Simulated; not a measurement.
# The vacancy V_Si in ThSiO4 (I4_1/amd) at charge 0, part 2 of 2

How does the lattice of ThSiO4 (I4_1/amd) respond to V_Si at charge 0, and which states lie at the filling edge? The model is a cell of 48 host atoms with 1 Si taken out.

Plane-wave PAW DFT, PBEsol and r2SCAN; relaxation and single points of a defect supercell.

So far. Step 3 (Single point on the relaxed structure): Under PBEsol at the zone centre alone, the highest filled state is spin down, spread over 21 of 47 atoms, and the lowest empty one, 0.14 eV above it, is spin up, spread over 7 of 47 atoms.

**4. Single point, r2SCAN**

r2SCAN on the same structure is run to see how far the result rests on the functional, though not on the errors that semilocal functionals share. This run also reports how far each state near the gap is spread, and the spin density at the nuclei.

Input file q0_M2.r2scan/input.yaml:

```yaml
crystal:
  checkpoint: "../q0_M2.relax.run"
  host: checkpoint
basis:
  ecutwfc: 500
  xc_grid: 2
hamiltonian:
  xc: r2scan
kpoints:
  mp_grid: { grid: [1, 1, 1] }
magnetization:
  spin_polarized: true
  initial_magnetization: 2
  spin_locking: { lock_magnetization: hard }
scf:
  occupations: { method: fermi_dirac, width: 0.01 }
  max_iter: 80
output:
  forces: true
  eigenvalues: true
  charged_corrections:
    epsilon: [3.7, 3.7, 3.93]
    static_epsilon: [13.47, 13.47, 11.97]
    defect_position: [0.5, 0.5, 0.5]
  eigenstates: { localisation: true }
  populations: true
  efg: {}
  band_densities: [{ bands: [v1, v1] }, { bands: [c1, c1] }]
  write_density: true
  write_potential: true
  volumetric_format: npy
  elf: true
checkpoint:
  write: "../q0_M2.r2scan.run"
  compress: false
  write_wavefunctions: false
  write_every: 100000
```

On the command line:

```
$ dft run input.yaml --threads 4 --pin off --max-ram 7536MiB --backend cpu --events-out ev --progress --plain --runs-dir out
```

Run time: 63 s. Hardware: 4 threads of Arm Neoverse V2, shared host; peak memory 1.6 GiB; 3.9 min of CPU time.

Under r2SCAN at the zone centre alone the largest force component on this structure is 1.17 eV/Å, so it isn't at rest in these settings.

Under r2SCAN at the zone centre alone, the highest filled state is spin down, spread over 11 of 47 atoms, and the lowest empty one, 0.39 eV above it, is spin up, spread over 4 of 47 atoms.

The largest moments in the atoms' spheres: O30 0.79, O17 0.79, O33 0.48, O46 -0.37, O44 0.06, O26 -0.05 μB.

Isotropic hyperfine couplings from the contact spin densities (Fermi contact term with core polarisation, no dipolar part), the largest:

| atom | isotope | distance from the centre (Å) | contact spin density (e/Å³) | A (MHz) |
| --- | --- | --- | --- | --- |
| Th5 | 229Th | 3.84 | 6.16 | 65.7 |
| Th7 | 229Th | 3.84 | -4.97 | -53.0 |
| Th4 | 229Th | 3.12 | 4.68 | 49.9 |
| O30 | 17O | 1.80 | 0.942 | -42.3 |
| O17 | 17O | 1.81 | 0.939 | -42.2 |

Spin density in the ac plane at fractional y = 0.500, through the centre, with atoms of Th and O within 0.45 Å of it.

Ten even steps from '_' (0.0 e/Å³) to '@' (1.5 e/Å³), each cell a mean:
```
______________________________________________________
______________________________________________________
______________________________________________________
______________________________________________________
______________________________________________________
______________________________________________________
______________________________________________________
______________________________________________________
______________________________________________________
______________________________________________________
________________::..__________________________________
____________..--++==..________________________________
______________::==..__________________________________
______________________________________________________
________________________________..--..________________
________________________________..%%@@..______________
__________________________________..==**--____________
______________________________________--==..__________
________________________________________..____________
______________________________________________________
______________________________________________________
______________________________________________________
______________________________________________________
______________________________________________________
```
Columns run along a (9.5 Å), rows up along c (10.1 Å). Atoms in or near the plane, at fractional coordinates: Th at (0.50, 0.00), O at (0.87, 0.45), O at (0.69, 0.31), O at (0.31, 0.50), O at (0.13, 0.87).

From the caveats of place-levels on the PBEsol run of this state at the zone centre alone, each cut to its opening words:

- charge 0 (2 μB): its only k-point is the zone centre, where a defect's energies can be off by tenths of an eV or more
- charge 0 (2 μB): its alignment with the host at atomic sites is doubtful: the cell is too small to show whether the defect's potential has decayed: take a larger one
- charge 0 (2 μB): flagged: stability check not made

**5. Summary of results**

| Property | Result |
| --- | --- |
| charge | 0 |
| total moment | 2.00 μB, locked in the input |
| energy gained in the first finished relaxation of this state as set up | 1.32 eV, from the randomly displaced start |
| largest displacement from the ideal sites (PBEsol) | 0.21 Å |
| atoms nearest to the centre (PBEsol) | O 1.80, O 1.81, O 1.82, O 1.84, Th 3.08, Th 3.12 Å |
| highest filled state at the first k-point (PBEsol, zone centre alone) | spin down, spread over 21 of 47 atoms |
| lowest empty state at the first k-point (PBEsol, zone centre alone) | 0.14 eV above it, spin up, spread over 7 of 47 atoms |
| largest moment in an atom's sphere (PBEsol, zone centre alone) | 0.65 μB on O30; 1 other comes within a tenth of that |
| largest contact hyperfine coupling (PBEsol, zone centre alone) | 69 MHz (229Th, Th4) |
| highest filled state at the first k-point (r2SCAN, zone centre alone) | spin down, spread over 11 of 47 atoms |
| lowest empty state at the first k-point (r2SCAN, zone centre alone) | 0.39 eV above it, spin up, spread over 4 of 47 atoms |
| largest moment in an atom's sphere (r2SCAN, zone centre alone) | 0.79 μB on O30; 1 other comes within a tenth of that |

What this shows: At charge 0 the cell relaxes by 1.32 eV from its start (a figure that depends in part on that start) in its first finished relaxation; after the last one (PBEsol) atoms stand up to 0.21 Å from the ideal sites; at the first k-point (PBEsol, zone centre alone) the highest filled state is spread over 21 of 47 atoms and the lowest empty one lies 0.14 eV above it. place-levels (PBEsol) holds charge 0 at 2 μB (lowest) and 0 μB (0.16 eV over the lowest), and puts (0/−1) at 0.16 eV above the valence top, with a gap of 4.98 eV. The energy fell by 1.315 eV from the randomly displaced start; against the sites as typed, O17 ends farthest off, by 0.21 Å, once the mean shift is taken out. What this leaves open (PBEsol results): sampling at the zone centre alone can move energies of charged and open-shell states by tenths of an eV or more in cells of this size; PBEsol makes the gap too small and tends to spread out bound carriers; spin–orbit coupling, which can matter with heavy atoms, is left out.

[Logs are printed without paths, hosts, clocks, repeated set-up lines and the standing remarks that a program may print on its own settings, such as how far it seeks lower states.]

[Hosts, paths, dates, database ids (printed as entryN), source tags and the programs' standing remarks are cut or masked in the printed files.]

[A defect's name tells the site on which it was built; relaxed atoms can leave that site.]

[For some hosts the program warned that the k-mesh of the response run may be too coarse for force constants and the static dielectric constant; such warnings are not shown here.]
